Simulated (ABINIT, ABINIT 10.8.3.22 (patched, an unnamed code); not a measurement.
# AlP (P6_3mc): G0W0 on several meshes in ABINIT

Aim: the GW shift of AlP (P6_3mc) against the k mesh.

Method: LDA and many-body steps on it, plane waves, in ABINIT 10.8.3.22 (patched build).

## 1. The starting structure

It takes space group P6_3mc (No. 186, hexagonal). Conventional cell: a = 3.863 Å, b = 3.863 Å, c = 6.341 Å, α = 90.00°, β = 90.00°, γ = 120.00°. Nearest to Al lie 4 P at 2.37 to 2.38 Å. Nearest to P lie 4 Al at 2.37 to 2.38 Å. Farther neighbours are not listed.

The cell and positions are those that the Materials Project relaxed with its own functionals (PBE, PBE+U or r2SCAN), kept fixed. This is not the form that AlP usually takes at ambient conditions.

## 2. Empty states on the mesh, 3×3×2 mesh, 212 bands

This step: ABINIT 10.8.3.22 (patched build); DFT, LDA, plane waves, norm-conserving pseudopotentials.

The sums over transitions need many empty states on a uniform mesh; this step solves for them.

File run.abi:

```
acell 3*1.0 Angstrom
rprim 
  3.863482788917 0.000000000021 0.000000000000
  -1.931741394477 3.345874242275 0.000000000000
  0.000000000000 0.000000000000 6.341443150000
ntypat 2
znucl 13 15
natom 4
typat 1 1 2 2
xred 
  0.333333333333 0.666666666667 0.000069000000
  0.666666666667 0.333333333333 0.500069000000
  0.333333333333 0.666666666667 0.374931000000
  0.666666666667 0.333333333333 0.874931000000
pp_dirpath "pseudos"
pseudos "Al.upf, P.upf"
ecut 18
ngkpt 3 3 2
nshiftk 1
shiftk 0 0 0
kptopt 1
chksymbreak 0
iscf -2
irdden 1
istwfk *1
nband 212
nbdbuf 18
tolwfr 1e-09
nstep 60
prtvol 0
indata_prefix "in"
outdata_prefix "out"
tmpdata_prefix "tmp"
```

Command:

```
> abinit run.abi > log
```

Numbers of over 12 decimals in the logs are rounded to 6 here.

The log of the run:

```text
.Version 10.8.3.22 of ABINIT. v10.8.2 released Aug 2026.

 Symmetries : space group P6_3 m c (#186); Bravais hP (primitive hexag.)
[... echo of the input left out ...]
== DATASET  1 ==================================================================
-   mpi_nproc: 1, omp_nthreads: -1 (-1 if OMP is not activated)

--- !DatasetInfo
iteration_state: {dtset: 1, }
dimensions: {natom: 4, nkpt: 6, mband: 212, nsppol: 1, nspinor: 1, nspden: 1, mpw: 2040, }
cutoff_energies: {ecut:  18.0, pawecutdg:  -1.0, }
[...]
3.50255    3.50255    3.51463    3.52557    3.52859    3.52859    3.53266    3.55053
   3.55053    3.57129    3.57129    3.57876    3.57876    3.58737    3.61356    3.61357
   3.61509    3.65770    3.65801    3.66274
 prteigrs : prtvol=0 or 1, do not print more k-points.

== END DATASET(S) ==============================================================
================================================================================

 -outvars: echo values of variables after computation  --------
            nband         212
             nkpt           6
          spgroup         186
 [... the other variables as echoed above ...]

 Calculation completed.
```

Wall time 90 s (1 MPI rank of Arm Neoverse V1, shared host); peak memory 0.1 GiB.

Numbers from this step:

```yaml
gap: 2.102 eV
k_of_the_valence_top: 0, 0, 0
k_of_the_conduction_bottom: 0.3333, 0.3333, 0
least_direct_gap: 2.257 eV
k_points_computed: 6
lowest_point_of_the_top_converged_band_above_the_valence_top: 89.5883 eV
```

On this mesh the gap is 2.102 eV.

The density comes from a self-consistent run that is not shown.

## 3. Screening, 3×3×2 mesh, 83 bands, screening to 114.3 eV

The RPA dielectric matrix is built and inverted for each q.

This step: RPA screening on LDA, plane waves, norm-conserving pseudopotentials.

run.abi: that of step 2 with these lines changed.

```diff
@@ -22,10 +22,11 @@
 chksymbreak 0
-iscf -2
-irdden 1
 istwfk *1
-nband 212
-nbdbuf 18
-tolwfr 1e-09
-nstep 60
-prtvol 0
+occopt 1
+irdwfk 1
+optdriver 3
+nband 83
+ecuteps 4.2
+inclvkb 2
+awtr 1
+symchi 1
 indata_prefix "in"
```

Command:

```
> abinit run.abi > log
```

The log of the run:

```text
.Version 10.8.3.22 of ABINIT. v10.8.2 released Aug 2026.

 Symmetries : space group P6_3 m c (#186); Bravais hP (primitive hexag.)
[... echo of the input left out ...]
== DATASET  1 ==================================================================
-   mpi_nproc: 1, omp_nthreads: -1 (-1 if OMP is not activated)

--- !DatasetInfo
iteration_state: {dtset: 1, }
dimensions: {natom: 4, nkpt: 6, mband: 83, nsppol: 1, nspinor: 1, nspden: 1, mpw: 2040, }
cutoff_energies: {ecut:  18.0, pawecutdg:  -1.0, }
electrons: {nelect:   1.60000000E+01, charge:   0.00000000E+00, occopt:   1.00000000E+00, tsmear:   1.00000000E-02, }

 SCREENING: Calculation of the susceptibility and dielectric matrices

 Based on a program developped by R.W. Godby, V. Olevano, G. Onida, and L. Reining.
 Incorporated in ABINIT by V. Olevano, G.-M. Rignanese, and M. Torrent.
.Using double precision arithmetic ; gwpc =  8

[... cell and pseudopotentials left out ...]
--------------------------------------------------------------------------------

 ==== K-mesh for the wavefunctions ====
 Number of points in the irreducible wedge :     6
[... list of points left out ...]
 Together with 12 symmetry operations and time-reversal symmetry
 yields    18 points in the full Brillouin Zone.

 ==== Q-mesh for the screening function ====
 Number of points in the irreducible wedge :     6
[... list of points left out ...]
 Together with 12 symmetry operations and time-reversal symmetry
 yields    18 points in the full Brillouin Zone.

 setmesh: FFT mesh size selected  =    18x   18x   36
          total number of points  =        11664

 vcoul_init : cutoff-mode = AUXILIARY_FUNCTION
 q-points for optical limit:   1
     1)      0.000010    0.000020    0.000030

- screening: taking advantage of time-reversal symmetry
- Maximum band index for partially occupied states nbvw = 8
- Remaining bands to be divided among processors   nbcw = 75
- Number of bands treated by each node ~75

 Number of electrons calculated from density =   16.0000; Expected =   16.0000
 average of density, n =  0.028923
 r_s =    2.0209
 omega_plasma =   16.4051 [eV]

 calculating chi0 at frequencies [eV] :
  1    0.000000E+00    0.000000E+00
  2    0.000000E+00    1.640510E+01

--------------------------------------------------------------------------------
  q-point number  1        q = ( 0.000000, 0.000000, 0.000000) [r.l.u.]
--------------------------------------------------------------------------------
[... chi0 elements left out ...]
 For q-point:  0.000010 0.000020 0.000030
  dielectric constant =  11.8394
  dielectric constant without local fields =  13.5567

  Average fulfillment of the sum rule on Im[epsilon] for q-point    1 :     76.22  [%]
[... wings left out ...]
  q-point number  2        q = ( 0.333333, 0.000000, 0.000000) [r.l.u.]
--------------------------------------------------------------------------------
[... chi0 elements left out ...]
  Average fulfillment of the sum rule on Im[epsilon] for q-point    2 :     80.37  [%]

 [... 4 further q-points ...]
```

Wall time 15 s (1 MPI rank); peak memory 0.16 GiB.

This step gave:

| Quantity | Value |
| --- | --- |
| ε∞ with local fields, on this mesh, along the program's q direction | 11.84 |
| the same without local fields | 13.56 |
| plasma frequency | 16.41 eV |
| plane waves in the screening matrix | 245 |

Local fields lower ε∞ by 13 %. On a Γ-centred mesh this coarse the value itself is usually too large, while a short band sum pulls it down.

## 4. 3×3×2

The self-energy is evaluated for the states that the input lists, and the levels follow from it, in one-shot runs by the linearised quasiparticle equation.

This step: G0W0 on LDA, plane waves, norm-conserving pseudopotentials.

run.abi: that of step 3 with these lines changed.

```diff
@@ -25,8 +25,17 @@
 irdwfk 1
-optdriver 3
+optdriver 4
 nband 83
+gwcalctyp 0
+ecutsigx 18
+symsigma 1
+nkptgw 2
+kptgw 
+  0.0000000000 0.0000000000 0.0000000000
+  0.3333333333 0.3333333333 0.0000000000
+bdgw 
+  7 10
+  6 11
 ecuteps 4.2
-inclvkb 2
-awtr 1
-symchi 1
+irdscr 1
+ppmodel 1
 indata_prefix "in"
```

Command:

```
> abinit run.abi > log
```

The log of the run:

```text
.Version 10.8.3.22 of ABINIT. v10.8.2 released Aug 2026.

 Symmetries : space group P6_3 m c (#186); Bravais hP (primitive hexag.)
[... echo of the input left out ...]
== DATASET  1 ==================================================================
-   mpi_nproc: 1, omp_nthreads: -1 (-1 if OMP is not activated)

--- !DatasetInfo
iteration_state: {dtset: 1, }
dimensions: {natom: 4, nkpt: 6, mband: 83, nsppol: 1, nspinor: 1, nspden: 1, mpw: 2040, }
cutoff_energies: {ecut:  18.0, pawecutdg:  -1.0, }
electrons: {nelect:   1.60000000E+01, charge:   0.00000000E+00, occopt:   1.00000000E+00, tsmear:   1.00000000E-02, }

 SIGMA: Calculation of the GW corrections

 Based on a program developped by R.W. Godby, V. Olevano, G. Onida, and L. Reining.
 Incorporated in ABINIT by V. Olevano, G.-M. Rignanese, and M. Torrent.
.Using double precision arithmetic ; gwpc =  8

[... cell and pseudopotentials left out ...]
--------------------------------------------------------------------------------

 ==== K-mesh for the wavefunctions ====
 Number of points in the irreducible wedge :     6
[... list of points left out ...]
 Together with 12 symmetry operations and time-reversal symmetry
 yields    18 points in the full Brillouin Zone.

 ==== Q-mesh for screening function ====
 Number of points in the irreducible wedge :     6
[... list of points left out ...]
 Together with 12 symmetry operations and time-reversal symmetry
 yields    18 points in the full Brillouin Zone.

 vcoul_init : cutoff-mode = AUXILIARY_FUNCTION
 q-points for optical limit:   1
     1)      0.000010    0.000020    0.000030
 setmesh: FFT mesh size selected  =    27x   27x   48
          total number of points  =        34992

 Number of electrons calculated from density =   16.0000; Expected =   16.0000
 average of density, n =  0.028923
 r_s =    2.0209
 omega_plasma =   16.4051 [eV]

 === KS Band Gaps ===
  >>>> For spin  1
   Minimum direct gap =   2.2566 [eV], located at k-point      :   0.0000  0.0000  0.0000
   Fundamental gap    =   2.1020 [eV], Top of valence bands at :   0.0000  0.0000  0.0000
                                       Bottom of conduction at :   0.3333  0.3333  0.0000
 SIGMA fundamental parameters:
 PLASMON POLE MODEL  1
 number of plane-waves for SigmaX                 1985
 number of plane-waves for SigmaC and W            245
 number of plane-waves for wavefunctions          1985
 number of bands                                    83
 number of independent spin polarizations            1
 number of spinorial components                      1
 number of k-points in IBZ                           6
 number of q-points in IBZ                           6
 number of symmetry operations                      12
 number of k-points in BZ                           18
 number of q-points in BZ                           18
 number of frequencies for dSigma/dE                 9
 frequency step for dSigma/dE [eV]                0.25
 number of omega for Sigma on real axis              0
 max omega for Sigma on real axis  [eV]           0.00
 zcut for avoiding poles [eV]                     0.10

 EPSILON^-1 parameters (SCR file):
 dimension of the eps^-1 matrix on file            245
 dimension of the eps^-1 matrix used               245
 number of plane-waves for wavefunctions          1985
 number of bands                                    83
 number of q-points in IBZ                           6
 number of frequencies                               2
 number of real frequencies                          1
 number of imag frequencies                          1

 matrix elements of self-energy operator (all in [eV])

 Perturbative Calculation

--- !SelfEnergy_ee
iteration_state: {dtset: 1, }
kpoint     : [   0.000,    0.000,    0.000, ]
spin       : 1
KS_gap     :    2.257
QP_gap     :    3.175
Delta_QP_KS:    0.919
data: !SigmaeeData |
     Band     E0 <VxcDFT>   SigX SigC(E0)      Z dSigC/dE  Sig(E)    E-E0       E
        7   4.125 -11.863 -14.118   1.771   0.768  -0.302 -12.235  -0.372   3.753
        8   4.125 -11.863 -14.118   1.771   0.768  -0.302 -12.235  -0.372   3.753
        9   6.382  -9.607  -5.102  -3.809   0.785  -0.273  -9.060   0.547   6.929
       10   7.173 -10.176  -5.506  -3.994   0.781  -0.280  -9.647   0.528   7.701

--- !SelfEnergy_ee
iteration_state: {dtset: 1, }
kpoint     : [   0.333,    0.333,    0.000, ]
spin       : 1
KS_gap     :    4.560
QP_gap     :    5.433
Delta_QP_KS:    0.873
data: !SigmaeeData |
     Band     E0 <VxcDFT>   SigX SigC(E0)      Z dSigC/dE  Sig(E)    E-E0       E
        6   1.501 -10.566 -13.352   2.259   0.757  -0.320 -10.965  -0.400   1.101
        7   1.501 -10.566 -13.352   2.259   0.757  -0.320 -10.965  -0.400   1.101
        8   1.667 -10.640 -13.428   2.203   0.758  -0.319 -11.083  -0.444   1.224
        9   6.227  -8.291  -4.201  -3.552   0.798  -0.254  -7.861   0.429   6.657
       10  10.133 -10.702  -5.455  -4.453   0.765  -0.307 -10.095   0.607  10.740
       11  10.133 -10.702  -5.455  -4.453   0.765  -0.307 -10.095   0.607  10.740

== END DATASET(S) ==============================================================
================================================================================

 -outvars: echo values of variables after computation  --------
           etotal      0.0000000000E+00
            nband          83
             nkpt           6
          spgroup         186
 [... the other variables as echoed above ...]

 Calculation completed.
```

Run time: 19 s. Hardware: 1 MPI rank; peak memory 0.18 GiB.

Numbers from this step:

- G0W0 gap on the points computed: 2.904 eV
- starting gap on the mesh: 2.102 eV
- k of the valence top: 0, 0, 0
- k of the conduction bottom: 0.3333, 0.3333, 0
- Z at the valence top: 0.768
- Z at the conduction bottom: 0.798
- least direct G0W0 gap on the computed points: 3.176 eV

The gap on the mesh goes from 2.10 eV to 2.90 eV, a correction of +0.80 eV.

## 5. Empty states on the mesh, 6×6×4 mesh, 91 bands

This step: DFT, LDA, plane waves, norm-conserving pseudopotentials.

run.abi: that of step 4 with these lines changed.

```diff
@@ -17,3 +17,3 @@
 ecut 18
-ngkpt 3 3 2
+ngkpt 6 6 4
 nshiftk 1
@@ -22,20 +22,10 @@
 chksymbreak 0
+iscf -2
+irdden 1
 istwfk *1
-occopt 1
-irdwfk 1
-optdriver 4
-nband 83
-gwcalctyp 0
-ecutsigx 18
-symsigma 1
-nkptgw 2
-kptgw 
-  0.0000000000 0.0000000000 0.0000000000
-  0.3333333333 0.3333333333 0.0000000000
-bdgw 
-  7 10
-  6 11
-ecuteps 4.2
-irdscr 1
-ppmodel 1
+nband 91
+nbdbuf 8
+tolwfr 1e-09
+nstep 60
+prtvol 0
 indata_prefix "in"
```

Command:

```
> abinit run.abi > log
```

The log of the run:

```text
.Version 10.8.3.22 of ABINIT. v10.8.2 released Aug 2026.

 Symmetries : space group P6_3 m c (#186); Bravais hP (primitive hexag.)
[... echo of the input left out ...]
== DATASET  1 ==================================================================
-   mpi_nproc: 1, omp_nthreads: -1 (-1 if OMP is not activated)

--- !DatasetInfo
iteration_state: {dtset: 1, }
dimensions: {natom: 4, nkpt: 21, mband: 91, nsppol: 1, nspinor: 1, nspden: 1, mpw: 2040, }
cutoff_energies: {ecut:  18.0, pawecutdg:  -1.0, }
[...]
1.69005    1.69005    1.69554    1.69554    1.73296    1.73296    1.75066    1.79655
   1.79655    1.80941    1.81784    1.81784    1.82004    1.82858    1.84963    1.85700
   1.85883    1.85883    1.87216
 prteigrs : prtvol=0 or 1, do not print more k-points.

== END DATASET(S) ==============================================================
================================================================================

 -outvars: echo values of variables after computation  --------
            nband          91
             nkpt          21
          spgroup         186
 [... the other variables as echoed above ...]

 Calculation completed.
```

Run time: 90 s. Hardware: 1 MPI rank; peak memory 0.12 GiB.

This step gave:

```yaml
gap: 1.808 eV
k_of_the_valence_top: 0, 0, 0
k_of_the_conduction_bottom: 0.5, 0, 0
least_direct_gap: 2.257 eV
k_points_computed: 21
lowest_point_of_the_top_converged_band_above_the_valence_top: 44.25 eV
```

On this mesh the gap is 1.808 eV.

[end of part 1 of 2]

[Paths, hosts, dates, memory and timing lines, banners, echoed tables and standing remarks are left out of the program output.]

[Logs are printed without paths, hosts, clocks, repeated set-up lines and the standing remarks that a program may print on its own settings, such as how far it seeks lower states.]

[Runs of the session that timed out or met a known fault of the program may be left out.]

[Hosts, paths, dates, database ids (printed as entryN), source tags and the programs' standing remarks are cut or masked in the printed files.]

[G0W0 gaps are taken among the corrected bands and points alone; a level outside them can change the order at an edge.]

[Where the unnamed code stands beside ABINIT at settings called matched, ABINIT's density can come from a denser mesh and the files from another edition; pairs whose starting gaps differed by over 0.03 eV were left out, so agreement reads better than it is.]
